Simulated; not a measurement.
# B_i (6-fold void) (+3) in a 54-atom cell of BP (F-43m), part 2 of 2

Wanted: the geometry of B_i (6-fold void) at charge +3 in BP (F-43m), and the states that it brings. We take a cell of 54 host atoms with 1 B put in.

Plane-wave PAW DFT, r2SCAN; relaxation and single points of a defect supercell at fixed charge in a uniform background.

So far: Set-up; Geometry, r2SCAN.

**3. Single point**

Level of this step: plane-wave PAW DFT, r2SCAN; single point of a charged defect supercell on the structure relaxed with r2SCAN.

This run also reports how far each state near the gap is spread, and the spin density at the nuclei.

qp3_M2.point/input.yaml reads:

```yaml
crystal:
  checkpoint: "../qp3_M2.relax.run"
  host: checkpoint
total_charge: 3
basis:
  ecutwfc: 500
  xc_grid: 2
hamiltonian:
  xc: r2scan
kpoints:
  mp_grid: { grid: [2, 2, 2], shift: [0.5, 0.5, 0.5] }
magnetization:
  spin_polarized: true
  initial_magnetization: 2
  spin_locking: { lock_magnetization: hard }
scf:
  occupations: { method: fixed }
  max_iter: 100
output:
  forces: true
  eigenvalues: true
  charged_corrections:
    epsilon: 9.31
    static_epsilon: 9.42
    defect_position: [0.791667, 0.125, 0.291667]
  eigenstates: { localisation: true }
  populations: true
  efg: {}
  band_densities: [{ bands: [v1, v1] }, { bands: [c1, c1] }]
  write_density: true
  write_potential: true
  volumetric_format: npy
checkpoint:
  read: "../qp3_M2.relax.run"
  write: "../qp3_M2.point.run"
  compress: false
  write_wavefunctions: false
  write_every: 100000
```

Started as:

```bash
$ dft run input.yaml --threads 4 --pin off --max-ram 7536MiB --backend cpu --events-out ev --progress --plain --runs-dir out
```

Numbers of over 12 decimals in the logs are rounded to 6 here.

Log:

```text
[...]
crystal.checkpoint: the structure is that of <dir>, a `relax` run, at its step 6: its result, under r2scan at a charge of 3 e; 55 atoms read, 0 with a starting moment; crystal.structure_sha256 for this input is
[...]
Crystal: 55 atoms, lattice volume = 630.197 Å³
Basis set: ecut = 500 eV, 16049 PW (Γ), exchange–correlation on 144×144×144 points (8 copies of the dense FFT grid, shifted against one another)
Bands: 164, of which v1, the nominal top of the filled ones, is band 108 counted from 1 (107 counted from 0)
Symmetry: 1 space group operations
[...]
k-points: 4 of 8 (time reversal used)
[...]
Stability of the state it starts from, as read at its close in the collinear treatment: not read, because the mixer in use, unlike msr1, does not test its closes by its own steps (another_mixer); its run was given moments
Starting moments: Σ|m| = 2 μB on 55 of 55 sites; this step starts from the density that it was given
[...]
SCF iter   1: F=—  HF=-24929.756905 eV  |F-HF|=—  |Δ(HF+E_count)|=         —  Δρ=2.89e-7 (↑2.89e-7 ↓2.88e-7)  dr2=1.53e-9  dr2_τ=6.66e-12  dr2_m=3.61e-11  M=2.000 μB ∫|m|=2.108 μB  β_m=1.20  ethr=2.24e-12  ⟨swp⟩=3.9  Hψ=3063  notcnv=0
[...]
SCF iter   2: F=-24929.756905 eV  HF=-24929.756905 eV  |F-HF|=6.08e-10  |Δ(HF+E_count)|=  6.08e-10  Δρ=2.21e-7 (↑2.21e-7 ↓2.16e-7)  dr2=8.88e-10  dr2_τ=3.58e-12  dr2_m=7.66e-12  M=2.000 μB ∫|m|=2.108 μB  ethr=1.00e-12  ⟨swp⟩=7.5  Hψ=5438  notcnv=0
SCF 1 converged in 2 iterations: F = -24929.756905 eV  dr2 = 8.88e-10
[...]
this state was not tested for a lower state beside it, because the mixer in use, unlike msr1, does not test its closes by its own steps (another_mixer; see scf.mixing.algorithm and scf.lower_state_search)
SCF converged after 2 iterations
Magnetization: 2.0000 μB (109.0000 up, 107.0000 down)
Absolute magnetization: 2.1110 μB (∫|ρ↑−ρ↓|, with the PAW one-centre terms)
[...]
Per-site moments (μB) at R_I (Å): [(0.023135, 0.798417), (0.00739927, 0.808471), (0.00998024, 0.763753), [... 52 left out ...]
Free energy (F): -24929.756905 eV
[...]
Internal energy: -24929.756905 eV  (E = F + TS)
E sigma→0 (E₀):  -24929.756905 eV
Fermi energy:    9.181880 (↑ 9.263854, ↓ 9.099906) eV
[...]
--- Forces (eV/Å), atoms counted from 1 ---
  atom   1  B     -0.00365246     0.00407540     0.00090383
  atom   2  P      0.00539360    -0.00095255     0.00263580
  atom   3  B      0.00962850    -0.00459901    -0.00426808
  [... 16 atoms left out ...]
  atom  20  P      0.00507811    -0.01731985    -0.01022930
  [... 13 atoms left out ...]
  atom  34  P      0.00306136    -0.00173050     0.00294956
  [... 3 atoms left out ...]
  atom  38  P      0.01167068     0.00111294     0.00859798
  atom  39  B     -0.00872696     0.00604958     0.00303637
  [... 2 atoms left out ...]
  atom  42  P     -0.00078492    -0.00314657     0.00162729
  [... 2 atoms left out ...]
  atom  45  B     -0.00909191     0.00574629     0.00071065
  [... 4 atoms left out ...]
  atom  50  P     -0.00633380    -0.00807434    -0.01114949
  [... 1 atom left out ...]
  atom  52  P      0.00626405    -0.00151974    -0.00245179
  [... 2 atoms left out ...]
  atom  55  B      0.00044684     0.01159399     0.00402551
  max |Σ_I F_I| component: 1.16e-3 eV/Å
--- PAW observables at the nuclei: V_zz in 10²¹ V/m², potentials from the cell's mean, atoms counted from 1 ---
  [... 4 lines on atoms farther from the defect left out ...]
  atom   3  B  V_zz =    -0.697049   η = 0.2599   by run symmetry: allowed
            electrostatic potential = -324.927948 V   contact ρ = 484.676657 e/Å³   contact ρ_s (e/Å³): all electrons -0.036505, valence -0.021967
  [... 32 lines on atoms farther from the defect left out ...]
  atom  20  P  V_zz =    -6.135631   η = 0.3113   by run symmetry: allowed
[...]
atom  34  P  V_zz =    +1.985746   η = 0.0684   by run symmetry: allowed
[...]
atom  38  P  V_zz =    -6.369330   η = 0.2747   by run symmetry: allowed
[...]
atom  39  B  V_zz =    -0.733155   η = 0.3057   by run symmetry: allowed
[...]
atom  42  P  V_zz =    -0.880873   η = 0.7736   by run symmetry: allowed
[...]
atom  45  B  V_zz =    -0.702035   η = 0.2721   by run symmetry: allowed
[...]
atom  50  P  V_zz =    -6.152140   η = 0.3170   by run symmetry: allowed
[...]
atom  52  P  V_zz =    +1.999968   η = 0.6477   by run symmetry: allowed
[...]
atom  55  B  V_zz =    -1.297577   η = 0.0488   by run symmetry: allowed
[...]
--- Charged-cell corrections in eV (Makov–Payne, q = +3.000 e, ε = 9.310 of the electrons, 9.420 with the ions) ---
[...]
E_corr1          = +2.344744  (monopole, q²α_M/2εL)
  F Makov-Payne    = n/a  (the rows are of the electrons' constant alone; dft place-levels tells what screens the charge)
[...]
--- Band table (eV; the first three rows and the last of 8) ---
[...]
[... further k-points left out ...]
--- Löwdin populations: 55 sites ---
  site symbol       q [e]    m [muB]
     0      B      3.6679     0.0383
     1      P      4.1955     0.0110
     2      B      3.5294     0.0179
  [... 16 atoms left out ...]
    19      P      4.0615     0.0117
  [... 13 atoms left out ...]
    33      P      4.1863     0.0459
  [... 3 atoms left out ...]
    37      P      4.0653     0.0064
    38      B      3.5288     0.0141
  [... 2 atoms left out ...]
    41      P      4.1896     0.0175
  [... 2 atoms left out ...]
    44      B      3.5285     0.0177
  [... 4 atoms left out ...]
    49      P      4.0617     0.0116
  [... 1 atom left out ...]
    51      P      4.1851     0.0474
  [... 2 atoms left out ...]
    54      B      3.1443     0.6342
  spilling = 0.008702 (of n_electrons = 216.000000)
--- Band densities, each state counted as filled ---
  window                                       electrons  max residual (eV)  cut levels
  bands: [v1, v1]                    1.000000 + 1.000000             5.3e-6           0
  bands: [c1, c1]                    1.000000 + 1.000000             1.5e-5           0
```

Elapsed: 62 s, on 4 threads of Arm Neoverse V1, shared host; peak memory 3 GiB; 4 min of CPU time.

From eigenstates.tsv, first k-point; energies on the run's zero. The participation number counts the atoms that a state is spread over, of 55; bands count from 0.

| spin | band | energy (eV) | occupation | participation | largest share on | share |
| --- | --- | --- | --- | --- | --- | --- |
| down | 101 | 7.867 | 1.00 | 45.9 | B19 | 0.03 |
| down | 102 | 7.918 | 1.00 | 47.9 | P34 | 0.03 |
| down | 103 | 8.163 | 1.00 | 53.1 | P10 | 0.03 |
| down | 104 | 8.241 | 1.00 | 50.7 | B13 | 0.03 |
| down | 105 | 8.316 | 1.00 | 51.8 | B31 | 0.03 |
| down | 106 | 9.100 | 1.00 | 52.4 | B35 | 0.03 |
| down | 107 | 9.233 | 0.00 | 51.9 | B35 | 0.03 |
| down | 108 | 9.884 | 0.00 | 10.3 | B55 | 0.29 |
| down | 109 | 10.361 | 0.00 | 18.2 | B55 | 0.16 |
| down | 110 | 10.920 | 0.00 | 32.4 | P50 | 0.07 |
| down | 111 | 10.966 | 0.00 | 38.7 | P38 | 0.08 |
| up | 103 | 8.054 | 1.00 | 49.9 | B55 | 0.04 |
| up | 104 | 8.153 | 1.00 | 50.9 | B35 | 0.03 |
| up | 105 | 8.288 | 1.00 | 52.3 | B31 | 0.03 |
| up | 106 | 8.553 | 1.00 | 11.7 | B55 | 0.27 |
| up | 107 | 9.117 | 1.00 | 51.9 | B55 | 0.03 |
| up | 108 | 9.137 | 1.00 | 52.3 | B35 | 0.03 |
| up | 109 | 9.956 | 0.00 | 16.3 | B55 | 0.17 |
| up | 110 | 10.864 | 0.00 | 30.4 | P50 | 0.08 |
| up | 111 | 10.916 | 0.00 | 37.9 | P38 | 0.09 |
| up | 112 | 11.343 | 0.00 | 50.4 | P14 | 0.03 |
| up | 113 | 11.449 | 0.00 | 47.7 | P20 | 0.03 |

Under r2SCAN at the first k-point of a 2×2×2 shifted mesh, the highest filled state is spin up, spread over 52 of 55 atoms, and the lowest empty one, 0.10 eV above it, is spin down, spread over 52 of 55 atoms.

Löwdin populations of the atoms near the centre, and their excess over far atoms of the same element, which can also hold differences between inequivalent host sites (the log counts sites from 0):

| atom | distance from the centre (Å) | electrons | excess |
| --- | --- | --- | --- |
| B55 | 0.15 | 3.144 | -0.504 |
| B3 | 1.87 | 3.529 | -0.119 |
| B45 | 1.88 | 3.528 | -0.120 |
| B39 | 1.88 | 3.529 | -0.120 |
| P50 | 1.96 | 4.062 | -0.130 |
| P38 | 1.97 | 4.065 | -0.126 |
| P20 | 1.97 | 4.062 | -0.130 |
| P42 | 2.97 | 4.190 | -0.002 |

The largest moments in the atoms' spheres: B55 0.28, P22 0.03, P52 0.03, P34 0.02, B43 0.02, B1 0.02 μB.

Contact couplings A = (2/3) μ0 ge μB gN μN ρs / (2S h), for each element's most abundant magnetic isotope:

| atom | isotope | distance from the centre (Å) | contact spin density (e/Å³) | A (MHz) |
| --- | --- | --- | --- | --- |
| B55 | 11B | 0.15 | 0.707 | 75.2 |
| P22 | 31P | 2.99 | 0.431 | 57.8 |
| P34 | 31P | 2.98 | 0.429 | 57.6 |
| P52 | 31P | 2.98 | 0.428 | 57.5 |
| P42 | 31P | 2.97 | 0.363 | 48.7 |
| P26 | 31P | 3.73 | 0.125 | 16.8 |
| P14 | 31P | 3.72 | 0.124 | 16.6 |
| P32 | 31P | 3.72 | 0.118 | 15.8 |
| B41 | 11B | 2.98 | 0.141 | 14.9 |
| P4 | 31P | 4.37 | 0.0978 | 13.1 |

Spin density in the ab plane at fractional z = 0.292, through the centre, with atoms of P and B within 0.45 Å of it.

Ten even steps from '0' (-0.71 × 1e-2 e/Å³) to '9' (9.62 × 1e-2 e/Å³), each cell a mean:
```
011111000011111000011000000
011111000001111000001100000
000011000000000001000000000
000001111000000011100000111
100000111100000011100000111
100000011100000011100000011
110000011100000011100000011
111100000111100000111110000
011111000011110000011111000
001111000001111000001111000
000000000000011000000010000
000000111000001111100000011
000000111100000111100000111
100000011100000011100000011
100000001110000011110000011
111100000111100000111000001
111110000011111000000000000
011111000001111000000000000
000000000000011000001100000
000000111000000000014420001
000000111100000000015961000
000000011100000010002672000
110000011100000011000121000
111110000111110000100000000
```
Columns run along a (9.6 Å), rows up along b (9.6 Å). Atoms in or near the plane, at fractional coordinates: P at (0.25, 0.25), B at (0.00, 0.00), P at (0.25, 0.58), B at (0.00, 0.33), P at (0.25, 0.92), B at (0.00, 0.66), P at (0.58, 0.26), B at (0.33, 0.00), P at (0.58, 0.58), B at (0.33, 0.33), P at (0.58, 0.92), B at (0.33, 0.67), P at (0.92, 0.26), B at (0.67, 0.00) and more.

Valence density in the ab plane at fractional z = 0.292, through the centre, with atoms of P and B within 0.45 Å of it. It is the smooth field of the valence electrons, not physical close to the nuclei.

Ten even steps from '0' (0.08 e/Å³) to '9' (0.87 e/Å³), each cell a mean:
```
778887899878997799877888888
655796489655796478655687578
522356457522366447522356457
520025788410025788420025788
520002599520002599520002599
631001368731001368731001368
753212357763211357763212357
677654578677554577677654578
878997799878997799778997799
755796489755797489755796489
532366457532366457532366457
420025788520024787420025788
520002599520002588520002599
731001379731001368631001369
763212367753212357753212357
677654578676654567666545567
778997799878997788777787899
655796489755796478766787589
532366457522367568777777557
420025788520025788777777887
520002599520002588776467788
631001379731001367767667677
753211357763211357766777667
677544577677654567667777777
```
Columns run along a (9.6 Å), rows up along b (9.6 Å). Atoms in or near the plane, at fractional coordinates: P at (0.25, 0.25), B at (0.00, 0.00), P at (0.25, 0.58), B at (0.00, 0.33), P at (0.25, 0.92), B at (0.00, 0.66), P at (0.58, 0.26), B at (0.33, 0.00), P at (0.58, 0.58), B at (0.33, 0.33), P at (0.58, 0.92), B at (0.33, 0.67), P at (0.92, 0.26), B at (0.67, 0.00) and more.

Electrostatic potential energy in the ab plane at fractional z = 0.292, through the centre, with atoms of P and B within 0.45 Å of it. With pseudopotentials it is smooth inside the atoms' cores, unlike the true potential.

Ten even steps from '0' (-50 eV) to '9' (12 eV), each cell a mean:
```
557863477547863477547875577
888850026888851026888862037
899973004899973004899973004
899997434899997425899997424
899999877899999877899999877
899999987899999987899999987
479999974369999974469999985
137888884137888884137888885
547863467547863477547863467
888851026888851026888851026
899973004899973004899973004
899997434899997425899997424
899999877899999877899999877
899999987899999987899999987
469999974479999985479999985
237888884237888885237888885
557863477557853477547864467
888850026888851037878862026
899973004899973015887874004
899997424899997546763367545
899999877899999878872026888
899999987899999987885115887
479999974369999984468757874
137888884137888885237888884
```
Columns run along a (9.6 Å; values clipped at the 3rd and 97th percentile), rows up along b (9.6 Å). Atoms in or near the plane, at fractional coordinates: P at (0.25, 0.25), B at (0.00, 0.00), P at (0.25, 0.58), B at (0.00, 0.33), P at (0.25, 0.92), B at (0.00, 0.66), P at (0.58, 0.26), B at (0.33, 0.00), P at (0.58, 0.58), B at (0.33, 0.33), P at (0.58, 0.92), B at (0.33, 0.67), P at (0.92, 0.26), B at (0.67, 0.00) and more.

From the caveats of place-levels on the r2SCAN run of this state at a 2×2×2 shifted mesh, each cut to its opening words:

- charge +3 (2 μB): it parts from the run at its places by a charge that spreads by about 2 Å along one vector (1.4 Å or more is wide), by its potential at epsilon 9.31, taken for [...]
- charge +3 (2 μB): its alignment with the host at atomic sites is doubtful: the mean over the far sites moves by -0.0753 eV from their farther parts to their nearer, more than [...]
- charge +3 (2 μB): the far atoms show a dipole or second moment of the defect's charge, for which the correction takes or leaves out 0.077 eV: further moments aren't read, and [...]
- charge +3 (2 μB): its moments are held at its close (magnetization.spin_locking), by a field of 0.177 eV a Bohr magneton, and its energy and levels are of the state that this [...]
- charge +3 (2 μB): filled levels lie above empty ones at the fixed electron count
- charge +3 (2 μB): flagged: stability check not made

**4. What came out**

- charge: +3
- total moment: 2.00 μB, locked in the input
- energy over the lowest state of this charge, uncorrected: 0.38 eV
- energy gained in the first finished relaxation of this state as set up: 2.68 eV, from the start as set up
- largest displacement from the places given at the start: 0.15 Å
- neighbours of B55: B 1.85, B 1.85, B 1.85, P 2.00, P 2.00, P 2.00 Å
- highest filled state at the first k-point: spin up, spread over 52 of 55 atoms
- lowest empty state at the first k-point: 0.10 eV above it, spin down, spread over 52 of 55 atoms

What this shows: At charge +3 the cell relaxes by 2.68 eV from its start (a figure that depends in part on that start) in its first finished relaxation; after the last one (r2SCAN) atoms stand up to 0.15 Å from the places given at the start; at the first k-point the highest filled state is spread over 52 of 55 atoms and the lowest empty one lies 0.10 eV above it. place-levels (r2SCAN) holds charge +3 at 0 μB (lowest) and 2 μB (0.15 eV over the lowest), and puts (+3/+2) at 0.00 eV (with band filling) (no change of the lowest state) above the valence top, with a gap of 1.41 eV. Another run of this charge, with another spin or start, lies 0.38 eV lower under r2SCAN at a 2×2×2 shifted mesh, so this is not the ground state. The energy fell by 2.677 eV from the randomly displaced start; against the sites as typed, B55 ends farthest off, by 0.15 Å, once the mean shift is taken out. Under r2SCAN the spin or a carrier reads as spread out; as far as it is, those hyperfine couplings shrink as the cell grows and aren't those of a centre alone. Limits: r2SCAN makes the gap too small and tends to spread out bound carriers.

[Logs are printed without paths, hosts, clocks, repeated set-up lines and the standing remarks that a program may print on its own settings, such as how far it seeks lower states.]

[Hosts, paths, dates, database ids (printed as entryN), source tags and the programs' standing remarks are cut or masked in the printed files.]

[A defect's name tells the site on which it was built; relaxed atoms can leave that site.]

[For some hosts the program warned that the k-mesh of the response run may be too coarse for force constants and the static dielectric constant; such warnings are not shown here.]
